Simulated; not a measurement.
## V_O (site 1) (−1) in a 60-atom cell of La2O3 (P-3m1)

Wanted: the geometry of V_O (site 1) at charge −1 in La2O3 (P-3m1), and the states that it brings. We take a cell of 60 host atoms with 1 O taken out.

Main program and level: unnamed code; plane-wave PAW DFT, PBEsol; relaxation and single points of a defect supercell at fixed charge in a uniform background.

**1. The starting structure**

The cell holds 59 atoms: 24 La and 35 O. Cell: a = 7.812 Å, b = 11.719 Å, c = 12.082 Å, α = 90.0°, β = 90.0°, γ = 120.0°. It derives from La2O3 (space group P-3m1). Nearest the centre at fractional (0.500, 0.667, 0.500): La47 at 2.70 Å, La21 at 2.70 Å, La51 at 2.70 Å, La11 at 2.70 Å, La17 at 2.70 Å, La57 at 2.70 Å, O44 at 3.11 Å, O28 at 3.11 Å. The cell carries charge −1.

Screening for the image-charge correction: ε∞ = (4.91, 4.91, 4.84), ε0 = (26.30, 26.30, 27.07), from a response run on this crystal (DFPT, PBEsol) at that run's own cell.

The cell's shortest repeat is 7.8 Å.

Spin is on, and the cell's moment is fixed at 1 μB.

**2. Relaxing the atoms, PBEsol**

Random displacements of about 0.05 Å break the site symmetry at the start, so that the relaxation can reach a distorted minimum if there is one. Forces are taken at one point at (¼, ¼, ¼). The cell holds 1 electron more than the neutral one, with a uniform background that keeps it neutral on the whole. The electron count is odd, so at least one spin is unpaired; this run locks the moment at 1 μB.

Contents of qm1_M1.relax/input.yaml:

```yaml
crystal:
  lattice:
    - [7.81240935, -6.0e-08, 0.0]
    - [-5.85930694, 10.14861749, 0.0]
    - [0.0, 0.0, 12.08204444]
  atoms:
    - { symbol: La, position: [0.33333333, 0.11111111, 0.37731003] }
    - { symbol: La, position: [0.16666667, 0.22222222, 0.12268997] }
    - { symbol: O, position: [0.33333333, 0.11111111, 0.17699833] }
    - { symbol: O, position: [0.16666667, 0.22222222, 0.32300167] }
    - { symbol: O, position: [0.0, 0.0, 0.0] }
    - { symbol: La, position: [0.33333333, 0.11111111, 0.87731003] }
    - { symbol: La, position: [0.16666667, 0.22222222, 0.62268997] }
    - { symbol: O, position: [0.33333333, 0.11111111, 0.67699833] }
    - { symbol: O, position: [0.16666667, 0.22222222, 0.82300167] }
    - { symbol: O, position: [0.0, 0.0, 0.5] }
    - { symbol: La, position: [0.33333333, 0.44444444, 0.37731003] }
    - { symbol: La, position: [0.16666667, 0.55555556, 0.12268997] }
    - { symbol: O, position: [0.33333333, 0.44444444, 0.17699833] }
    - { symbol: O, position: [0.16666667, 0.55555556, 0.32300167] }
    - { symbol: O, position: [0.0, 0.33333333, 0.0] }
    - { symbol: La, position: [0.33333333, 0.44444444, 0.87731003] }
    - { symbol: La, position: [0.16666667, 0.55555556, 0.62268997] }
    - { symbol: O, position: [0.33333333, 0.44444444, 0.67699833] }
    - { symbol: O, position: [0.16666667, 0.55555556, 0.82300167] }
    - { symbol: O, position: [0.0, 0.33333333, 0.5] }
    - { symbol: La, position: [0.33333333, 0.77777778, 0.37731003] }
    - { symbol: La, position: [0.16666667, 0.88888889, 0.12268997] }
    - { symbol: O, position: [0.33333333, 0.77777778, 0.17699833] }
    - { symbol: O, position: [0.16666667, 0.88888889, 0.32300167] }
    - { symbol: O, position: [0.0, 0.66666667, 0.0] }
    - { symbol: La, position: [0.33333333, 0.77777778, 0.87731003] }
    - { symbol: La, position: [0.16666667, 0.88888889, 0.62268997] }
    - { symbol: O, position: [0.33333333, 0.77777778, 0.67699833] }
    - { symbol: O, position: [0.16666667, 0.88888889, 0.82300167] }
    - { symbol: O, position: [0.0, 0.66666667, 0.5] }
    - { symbol: La, position: [0.83333333, 0.11111111, 0.37731003] }
    - { symbol: La, position: [0.66666667, 0.22222222, 0.12268997] }
    - { symbol: O, position: [0.83333333, 0.11111111, 0.17699833] }
    - { symbol: O, position: [0.66666667, 0.22222222, 0.32300167] }
    - { symbol: O, position: [0.5, 0.0, 0.0] }
    - { symbol: La, position: [0.83333333, 0.11111111, 0.87731003] }
    - { symbol: La, position: [0.66666667, 0.22222222, 0.62268997] }
    - { symbol: O, position: [0.83333333, 0.11111111, 0.67699833] }
    - { symbol: O, position: [0.66666667, 0.22222222, 0.82300167] }
    - { symbol: O, position: [0.5, 0.0, 0.5] }
    - { symbol: La, position: [0.83333333, 0.44444444, 0.37731003] }
    - { symbol: La, position: [0.66666667, 0.55555556, 0.12268997] }
    - { symbol: O, position: [0.83333333, 0.44444444, 0.17699833] }
    - { symbol: O, position: [0.66666667, 0.55555556, 0.32300167] }
    - { symbol: O, position: [0.5, 0.33333333, 0.0] }
    - { symbol: La, position: [0.83333333, 0.44444444, 0.87731003] }
    - { symbol: La, position: [0.66666667, 0.55555556, 0.62268997] }
    - { symbol: O, position: [0.83333333, 0.44444444, 0.67699833] }
    - { symbol: O, position: [0.66666667, 0.55555556, 0.82300167] }
    - { symbol: O, position: [0.5, 0.33333333, 0.5] }
    - { symbol: La, position: [0.83333333, 0.77777778, 0.37731003] }
    - { symbol: La, position: [0.66666667, 0.88888889, 0.12268997] }
    - { symbol: O, position: [0.83333333, 0.77777778, 0.17699833] }
    - { symbol: O, position: [0.66666667, 0.88888889, 0.32300167] }
    - { symbol: O, position: [0.5, 0.66666667, 0.0] }
    - { symbol: La, position: [0.83333333, 0.77777778, 0.87731003] }
    - { symbol: La, position: [0.66666667, 0.88888889, 0.62268997] }
    - { symbol: O, position: [0.83333333, 0.77777778, 0.67699833] }
    - { symbol: O, position: [0.66666667, 0.88888889, 0.82300167] }
  host:
    repeats: [2, 3, 2]
    atoms:
      - { symbol: La, position: [0.66666667, 0.33333333, 0.75462005] }
      - { symbol: La, position: [0.33333333, 0.66666667, 0.24537995] }
      - { symbol: O, position: [0.66666667, 0.33333333, 0.35399666] }
      - { symbol: O, position: [0.33333333, 0.66666667, 0.64600334] }
      - { symbol: O, position: [0.0, 0.0, 0.0] }
total_charge: -1
basis:
  ecutwfc: 420
  xc_grid: 2
hamiltonian:
  xc: pbesol
  pseudopotentials: { kind: paw, paw: { folder: soft_1 }, xc_functional: pbe }
kpoints:
  mp_grid: { grid: [1, 1, 1], shift: [0.25, 0.25, 0.25] }
magnetization:
  spin_polarized: true
  initial_magnetization: 1
  spin_locking: { lock_magnetization: hard }
scf:
  occupations: { method: fixed }
  max_iter: 100
output:
  forces: true
  charged_corrections:
    epsilon: [4.91, 4.91, 4.84]
    static_epsilon: [26.3, 26.3, 27.07]
    defect_position: [0.5, 0.666667, 0.5]
relax:
  f_tol: 0.02
  max_steps: 80
  random_displacement: { amplitude: 0.05, seed: 3222 }
checkpoint:
  write: "../qm1_M1.relax.run"
  compress: false
  write_wavefunctions: true
  write_every: 100000
```

Started as:

```
$ dft run input.yaml --threads 4 --pin off --max-ram 15073MiB --backend cpu --events-out ev --progress --plain --runs-dir out
```

Numbers of over 12 decimals in the logs are rounded to 6 here.

The log of the run:

```text
[... repeated set-up lines and file paths are left out, and long positions are rounded to six places ...]
Engine: dft, aarch64-unknown-linux-gnu
Pseudopotentials: kind: paw
Pseudopotential: La, paw, valence charge 11, recommended cutoff 420 eV (normal), soft_1/La.paw
Pseudopotential: O, paw, valence charge 6, recommended cutoff 420 eV (normal), soft_1/O.paw
Functional definition: PBEsol
  exchange = pbesol_x
  correlation = pbesol_c
Crystal: 59 atoms, lattice volume = 957.927 Å³
Basis set: ecut = 420 eV, 18673 PW (Γ), exchange–correlation on 108×160×162 points (8 copies of the dense FFT grid, shifted against one another)
Bands: 297, of which v1, the nominal top of the filled ones, is band 238 counted from 1 (237 counted from 0)
Symmetry: 1 space group operations
k-points: 1
Non-local potential: La, projectors of the file, l = 0: 3, l = 1: 2, l = 2: 2, l = 3: 3
Non-local potential: O, projectors of the file, l = 0: 2, l = 1: 2, l = 2: 1
PAW form: soft (Blöchl's): semilocal exchange-correlation on the pseudo side does not see the compensation charge
PAW frozen core: La, regenerated for the run's functional, and the local potential with it (the file was generated under x = pbe(κ = 0.804, μ = 0.219515), c = pbe(β = 0.066725))
PAW frozen core: O, regenerated for the run's functional, and the local potential with it (the file was generated under x = pbe(κ = 0.804, μ = 0.219515), c = pbe(β = 0.066725))
PAW one-centre angular grid: La, 590 points (default); XC on 64 Gauss nodes
PAW one-centre angular grid: O, 110 points (default); XC on 64 Gauss nodes
Initial density: superposition of atomic densities (chi_scale 0.1, normalization cell, long waves kept (reshape's long-wave potential 0.39 eV rms))
Starting moments: Σ|m| = 1 μB on 59 of 59 sites
Initial wavefunctions: pseudopotential atomic-orbital guess
Functional: x = pbesol(κ = 0.804, μ = 0.123457), c = pbesol(β = 0.046)
SCF iter   1: F=—  HF=-167614.426480 eV  |F-HF|=—  |Δ(HF+E_count)|=         —  Δρ=4.21e-2 (↑4.21e-2 ↓4.02e-2)  dr2=7.59e1  dr2_m=6.27e-2  M=1.000 μB ∫|m|=1.068 μB  β_m=0.30  ethr=3.10e-3  ⟨swp⟩=4.0  Hψ=2180  notcnv=0  defer=108
preconditioner: auto → Resta (q_TF=auto, 2.427 Å⁻¹)  ε∞=5.9  [insulator: Δε(μ)=0.054 eV  Ē_g=11.180 eV  n_scr=230 (ndim 8)  ℏωp=24.8 eV  f_vac=0.000  ε∞_Penn≈5.9]
spin=Collinear: Resta preconditioning applied to the charge; magnetization (m = ρ↑ − ρ↓) channel mixes plain (no charge-response kernel on spin).
SCF iter   2: F=—  HF=-167603.379620 eV  |F-HF|=—  |Δ(HF+E_count)|=    1.10e1  Δρ=1.46e-2 (↑1.46e-2 ↓1.42e-2)  dr2=1.42e1  dr2_m=1.61e-2  M=1.000 μB ∫|m|=1.031 μB  β_m=0.35  ethr=3.10e-3  ⟨swp⟩=5.0  Hψ=1060  notcnv=0  defer=108
SCF iter   3: F=—  HF=-167602.650313 eV  |F-HF|=—  |Δ(HF+E_count)|=   7.29e-1  Δρ=9.21e-3 (↑9.04e-3 ↓9.21e-3)  dr2=4.83e0  dr2_m=9.67e-3  M=1.000 μB ∫|m|=1.022 μB  β_m=0.63  ethr=2.99e-3  ⟨swp⟩=4.0  Hψ=672  notcnv=0  defer=114
SCF iter   4: F=—  HF=-167602.451497 eV  |F-HF|=—  |Δ(HF+E_count)|=   1.99e-1  Δρ=3.93e-3 (↑3.93e-3 ↓3.68e-3)  dr2=7.09e-1  dr2_m=3.86e-3  M=1.000 μB ∫|m|=1.082 μB  β_m=0.65  ethr=1.02e-3  ⟨swp⟩=5.5  Hψ=1002  notcnv=0  defer=113
SCF iter   5: F=—  HF=-167602.411489 eV  |F-HF|=—  |Δ(HF+E_count)|=   4.00e-2  Δρ=1.97e-3 (↑1.97e-3 ↓1.82e-3)  dr2=1.43e-1  dr2_m=2.41e-3  M=1.000 μB ∫|m|=1.109 μB  β_m=0.64  ethr=1.49e-4  ⟨swp⟩=5.0  Hψ=879  notcnv=0  defer=115
SCF iter   6: F=—  HF=-167602.417245 eV  |F-HF|=—  |Δ(HF+E_count)|=   5.76e-3  Δρ=9.51e-4 (↑9.51e-4 ↓7.34e-4)  dr2=2.79e-2  dr2_m=7.94e-4  M=1.000 μB ∫|m|=1.108 μB  β_m=0.77  ethr=3.02e-5  ⟨swp⟩=3.5  Hψ=942  notcnv=0  defer=115
SCF iter   7: F=—  HF=-167602.432769 eV  |F-HF|=—  |Δ(HF+E_count)|=   1.55e-2  Δρ=2.87e-4 (↑2.87e-4 ↓2.58e-4)  dr2=3.33e-3  dr2_m=3.77e-5  M=1.000 μB ∫|m|=1.093 μB  β_m=0.83  ethr=5.88e-6  ⟨swp⟩=4.5  Hψ=785  notcnv=0  defer=115
SCF iter   8: F=—  HF=-167602.435965 eV  |F-HF|=—  |Δ(HF+E_count)|=   3.20e-3  Δρ=2.25e-4 (↑2.25e-4 ↓2.20e-4)  dr2=1.67e-3  dr2_m=3.83e-6  M=1.000 μB ∫|m|=1.089 μB  β_m=0.72  ethr=7.01e-7  ⟨swp⟩=3.0  Hψ=1027  notcnv=0  defer=115
SCF iter   9: F=—  HF=-167602.435915 eV  |F-HF|=—  |Δ(HF+E_count)|=   4.95e-5  Δρ=5.94e-5 (↑5.94e-5 ↓5.45e-5)  dr2=1.24e-4  dr2_m=1.80e-6  M=1.000 μB ∫|m|=1.088 μB  β_m=0.74  ethr=3.52e-7  ⟨swp⟩=2.0  Hψ=913  notcnv=0  defer=115
SCF iter  10: F=—  HF=-167602.435963 eV  |F-HF|=—  |Δ(HF+E_count)|=   4.81e-5  Δρ=2.02e-5 (↑2.01e-5 ↓2.02e-5)  dr2=1.81e-5  dr2_m=2.71e-7  M=1.000 μB ∫|m|=1.088 μB  β_m=0.81  ethr=2.61e-8  ⟨swp⟩=3.0  Hψ=862  notcnv=0  defer=115
SCF iter  11: F=-167602.435965 eV  HF=-167602.435971 eV  |F-HF|=5.23e-6  |Δ(HF+E_count)|=   7.59e-6  Δρ=1.52e-5 (↑1.52e-5 ↓1.44e-5)  dr2=8.10e-6  dr2_m=3.22e-8  M=1.000 μB ∫|m|=1.088 μB  ethr=2.11e-9  ⟨swp⟩=5.5  Hψ=1643  notcnv=0
SCF 1 converged in 11 iterations: F = -167602.435965 eV  dr2 = 8.10e-6
  greatest PAW one-centre occupation: 0.971 electrons in one spin orbital (limit 2), on the La atom at site 20 (counted from 0), in its partial waves of l = 0
relax step   1: F+E_penalty+E_count = -167602.43596546 eV  Δ(F+E_penalty+E_count) = +0.000e0 eV  max|allowed force component| = 1.279e0 eV/Å  Δτ_max = 0.0000 Å  (11 SCF iters, dr2 threshold 1.00e-5 eV, accepted)
[... the SCF cycles and remarks between the steps are left out from here to the last step ...]
relax step   2: F+E_penalty+E_count = -167602.57803271 eV  Δ(F+E_penalty+E_count) = -1.421e-1 eV  max|allowed force component| = 1.812e0 eV/Å  Δτ_max = 0.1933 Å  (8 SCF iters, dr2 threshold 1.00e-4 eV, accepted)
relax step   3: F+E_penalty+E_count = -167603.25012698 eV  Δ(F+E_penalty+E_count) = -6.721e-1 eV  max|allowed force component| = 2.309e-1 eV/Å  Δτ_max = 0.1083 Å  (7 SCF iters, dr2 threshold 1.00e-4 eV, accepted)
relax step   4: F+E_penalty+E_count = -167603.19249185 eV  Δ(F+E_penalty+E_count) = +5.764e-2 eV  max|allowed force component| = 3.191e-1 eV/Å  Δτ_max = 0.1245 Å  (8 SCF iters, dr2 threshold 3.33e-6 eV, rejected (line search))
relax step   5: F+E_penalty+E_count = -167603.28692940 eV  Δ(F+E_penalty+E_count) = -3.680e-2 eV  max|allowed force component| = 2.166e-1 eV/Å  Δτ_max = 0.0623 Å  (10 SCF iters, accepted)
relax step   6: F+E_penalty+E_count = -167603.30918284 eV  Δ(F+E_penalty+E_count) = -2.225e-2 eV  max|allowed force component| = 8.367e-2 eV/Å  Δτ_max = 0.0300 Å  (8 SCF iters, dr2 threshold 2.93e-6 eV, accepted)
relax step   7: F+E_penalty+E_count = -167603.31137650 eV  Δ(F+E_penalty+E_count) = -2.194e-3 eV  max|allowed force component| = 1.091e-1 eV/Å  Δτ_max = 0.0207 Å  (8 SCF iters, dr2 threshold 1.04e-6 eV, accepted)
[...]
relax step  14: F+E_penalty+E_count = -167603.34007255 eV  Δ(F+E_penalty+E_count) = -9.274e-3 eV  max|allowed force component| = 4.597e-2 eV/Å  Δτ_max = 0.0090 Å  (11 SCF iters, accepted)
relax step  15: F+E_penalty+E_count = -167603.34239950 eV  Δ(F+E_penalty+E_count) = -2.327e-3 eV  max|allowed force component| = 3.585e-2 eV/Å  Δτ_max = 0.0133 Å  (8 SCF iters, dr2 threshold 5.81e-7 eV, accepted)
SCF iter   1: F=—  HF=-167603.342571 eV  |F-HF|=—  |Δ(HF+E_count)|=         —  Δρ=2.39e-4 (↑2.39e-4 ↓1.59e-4)  dr2=3.94e-3  dr2_m=6.04e-5  M=1.000 μB ∫|m|=1.071 μB  β_m=0.30  ethr=6.87e-6  ⟨swp⟩=5.0  Hψ=1040  notcnv=0  defer=115
SCF iter   2: F=—  HF=-167603.342153 eV  |F-HF|=—  |Δ(HF+E_count)|=   4.17e-4  Δρ=1.45e-4 (↑1.45e-4 ↓9.65e-5)  dr2=1.38e-3  dr2_m=2.22e-5  M=1.000 μB ∫|m|=1.072 μB  β_m=0.50  ethr=8.30e-7  ⟨swp⟩=2.0  Hψ=638  notcnv=0  defer=115
SCF iter   3: F=—  HF=-167603.341917 eV  |F-HF|=—  |Δ(HF+E_count)|=   2.37e-4  Δρ=4.13e-5 (↑4.13e-5 ↓3.80e-5)  dr2=9.34e-5  dr2_m=4.91e-7  M=1.000 μB ∫|m|=1.073 μB  β_m=0.51  ethr=2.91e-7  ⟨swp⟩=2.5  Hψ=814  notcnv=0  defer=115
SCF iter   4: F=—  HF=-167603.343142 eV  |F-HF|=—  |Δ(HF+E_count)|=   1.23e-3  Δρ=1.58e-5 (↑1.52e-5 ↓1.58e-5)  dr2=1.27e-5  dr2_m=1.48e-7  M=1.000 μB ∫|m|=1.073 μB  β_m=0.66  ethr=1.97e-8  ⟨swp⟩=2.5  Hψ=918  notcnv=0  defer=105
SCF iter   5: F=—  HF=-167603.343142 eV  |F-HF|=—  |Δ(HF+E_count)|=   5.82e-7  Δρ=5.09e-6 (↑4.00e-6 ↓5.09e-6)  dr2=6.90e-7  dr2_m=4.99e-8  M=1.000 μB ∫|m|=1.073 μB  β_m=0.75  ethr=2.67e-9  ⟨swp⟩=2.5  Hψ=813  notcnv=0  defer=105
SCF iter   6: F=—  HF=-167603.343143 eV  |F-HF|=—  |Δ(HF+E_count)|=   6.92e-7  Δρ=2.93e-6 (↑2.89e-6 ↓2.93e-6)  dr2=2.83e-7  dr2_m=6.49e-9  M=1.000 μB ∫|m|=1.073 μB  β_m=0.70  ethr=2.11e-11  ⟨swp⟩=5.5  Hψ=1983  notcnv=0
iter 7 did not close the SCF: its close was put off for a magnetic moment that had not settled (scf_convergence_deferred on its scf_iter line)
SCF iter   7: F=-167603.343143 eV  HF=-167603.343143 eV  |F-HF|=3.02e-8  |Δ(HF+E_count)|=   3.63e-8  Δρ=1.36e-6 (↑1.36e-6 ↓1.36e-6)  dr2=6.48e-8  dr2_m=1.61e-9  M=1.000 μB ∫|m|=1.073 μB  β_m=0.66  ethr=2.11e-11  ⟨swp⟩=2.5  Hψ=1897  notcnv=0
SCF iter   8: F=-167603.343143 eV  HF=-167603.343143 eV  |F-HF|=7.86e-10  |Δ(HF+E_count)|=   7.63e-9  Δρ=3.55e-7 (↑3.55e-7 ↓3.39e-7)  dr2=5.75e-9  dr2_m=2.51e-10  M=1.000 μB ∫|m|=1.073 μB  ethr=1.36e-11  ⟨swp⟩=2.0  Hψ=1476  notcnv=0
SCF 16 converged in 8 iterations: F = -167603.343143 eV  dr2 = 5.75e-9
relax step  16: F+E_penalty+E_count = -167603.34314317 eV  Δ(F+E_penalty+E_count) = -7.437e-4 eV  max|allowed force component| = 1.738e-2 eV/Å  Δτ_max = 0.0056 Å  (8 SCF iters, accepted)
NSCF: frozen V_eff on 1 k-points
the band table was solved once a step of the walk had ended and its energy, with any forces and stress, was formed, with the checks that follow a solve (3427 applications of the Hamiltonian). They found nothing against the state; [...]
SCF converged after 8 iterations
Stability checked in part: among states of this total moment the steps that led to this state did not find it unstable. No probe was made; neither looks for a lower state of another moment (fixed_total_moment; see scf.lower_state_search)
Magnetization: 1.0000 μB (238.0000 up, 237.0000 down)
Absolute magnetization: 1.0775 μB (∫|ρ↑−ρ↓|, with the PAW one-centre terms)
Spin contamination: 0.0021 ħ² per cell (⟨S²⟩ above its minimum at these occupations)
Per-site moments (μB) at R_I (Å): [(0.002469, 0.965975), (0.00112, 0.964121), (0.000664052, 0.964121), [... 56 left out ...]
Free energy (F): -167603.343143 eV
Harris-Foulkes:  -167603.343143 eV  (|F-HF|=7.86e-10)
Internal energy: -167603.343143 eV  (E = F + TS)
E sigma→0 (E₀):  -167603.343143 eV
Fermi energy:    13.240707 (↑ 13.240707, ↓ 12.922735) eV
--- Per-component energies (eV) ---
  E_band       = -63.735833
  E_kinetic    = 10429.215925
  E_local      = -17844.650774  (includes V_loc(G=0)·N_el)
  E_nonlocal   = 3976.347631
  E_hartree    = 6698.833471
  E_xc         = -5935.053029
  E_vxc        = -6720.881015  (∫ρ·V_xc dr)
  E_paw        = -133388.235479  (= ΣΔE_a)
  E_vpaw       = -3301.460539  (= ΣTr[D̂ρ^β])
  E_aug_tail   = 0.026663  (compensation charges beyond the density's cutoff)
  E_ewald      = -31545.119496
  E_core_change = 5.291945  (= ΣΔE_core)
  E_smearing   = -0.000000  (= −TS)
  E_closure    = 0.000000  (closes the sum)
  E_deformation_potential = -20.932837  (in the stress; not in F)
  Σ components = -167603.343143   (vs F -167603.343143, Δ=0.00e0)
--- Forces (eV/Å), atoms counted from 1 ---
  atom   1  La     0.00545009     0.00656252    -0.01101068
  atom   2  La     0.00277995    -0.00434389     0.00474130
  [... 8 atoms left out ...]
  atom  11  La     0.00317082    -0.00322317    -0.01027516
  [... 2 atoms left out ...]
  atom  14  O     -0.00197674     0.00207137     0.00848307
  [... 2 atoms left out ...]
  atom  17  La    -0.01025387     0.01208662     0.00385602
  [... 3 atoms left out ...]
  atom  21  La     0.00649069     0.00415159    -0.01157141
  [... 6 atoms left out ...]
  atom  28  O      0.00078933     0.00059698     0.00133162
  [... 15 atoms left out ...]
  atom  44  O      0.00161028     0.00340794     0.00741899
  [... 2 atoms left out ...]
  atom  47  La     0.00999505     0.00270769     0.00004431
  [... 3 atoms left out ...]
  atom  51  La    -0.00620822    -0.00183069    -0.01042080
  [... 2 atoms left out ...]
  atom  54  O      0.00285587    -0.00652407     0.00113634
  [... 2 atoms left out ...]
  atom  57  La    -0.00354892    -0.00512520     0.00234857
  [... 2 atoms left out ...]
  max |Σ_I F_I| component: 4.01e-6 eV/Å
--- Charged-cell corrections in eV (Makov–Payne, q = -1.000 e, ε = [26.300, 26.300, 27.070]) ---
  F (periodic)     = -167603.343143  (uncorrected; the corrections below are reported, never added to it)
  E_corr1          = +0.074356  (monopole, q²α_M/2ε̄L, of the cell on which ε is isotropic)
  F Makov-Payne    = -167603.268787  (F + E_corr1; no measured alignment; for a localised charge, not one spread in a band: unchecked)
  no potential alignment in this run, which stands beside a crystal: run the host's input off dft write-host-input, and read the two finished runs by dft place-levels (neither reads a slab, a wire or a sheet, whose cell leaves a vacuum)
--- Band table (eV) ---
  k-point 0 ↑: bands = ["-19.9019", "-19.8792", "-19.8397", "-19.8198", [... 289 left out ...] "15.1023", "15.1053", "15.1131", "15.1166"]
  k-point 0 ↓: bands = ["-19.8949", "-19.8706", "-19.8305", "-19.8076", [... 289 left out ...] "15.1106", "15.1146", "15.1217", "15.1328"]
--- Relaxed structure (16 steps of the walk, 12 accepted, 0 SCFs on fresh bases) ---
  F+E_penalty+E_count = -167603.34314317 eV   max|allowed force component| = 1.738e-2 eV/Å
  atoms:
    - { symbol: La, position: [0.335407, 0.112451, 0.377436] }
    - { symbol: La, position: [0.165321, 0.219907, 0.120726] }
    [... 8 atoms left out ...]
    - { symbol: La, position: [0.329094, 0.438716, 0.374309] }
    [... 2 atoms left out ...]
    - { symbol: O, position: [0.170914, 0.556684, 0.321999] }
    [... 2 atoms left out ...]
    - { symbol: La, position: [0.159089, 0.556138, 0.627079] }
    [... 3 atoms left out ...]
    - { symbol: La, position: [0.331126, 0.780388, 0.373269] }
    [... 6 atoms left out ...]
    - { symbol: O, position: [0.344601, 0.779627, 0.675151] }
    [... 15 atoms left out ...]
    - { symbol: O, position: [0.664783, 0.556196, 0.322993] }
    [... 2 atoms left out ...]
    - { symbol: La, position: [0.674530, 0.555771, 0.626559] }
    [... 3 atoms left out ...]
    - { symbol: La, position: [0.841109, 0.780597, 0.372969] }
    [... 2 atoms left out ...]
    - { symbol: O, position: [0.664473, 0.885962, 0.320277] }
    [... 2 atoms left out ...]
    - { symbol: La, position: [0.673149, 0.896507, 0.625614] }
    [... 2 atoms left out ...]
```

Run time: 8.4 min. Hardware: 4 threads of Arm Neoverse V2, shared host; peak memory 3.2 GiB.

(Part 1 of 2 ends here.)

[Logs are printed without paths, hosts, clocks, repeated set-up lines and the standing remarks that a program may print on its own settings, such as how far it seeks lower states.]

[Hosts, paths, dates, database ids (printed as entryN), source tags and the programs' standing remarks are cut or masked in the printed files.]

[A defect's name tells the site on which it was built; relaxed atoms can leave that site.]

[For some hosts the program warned that the k-mesh of the response run may be too coarse for force constants and the static dielectric constant; such warnings are not shown here.]
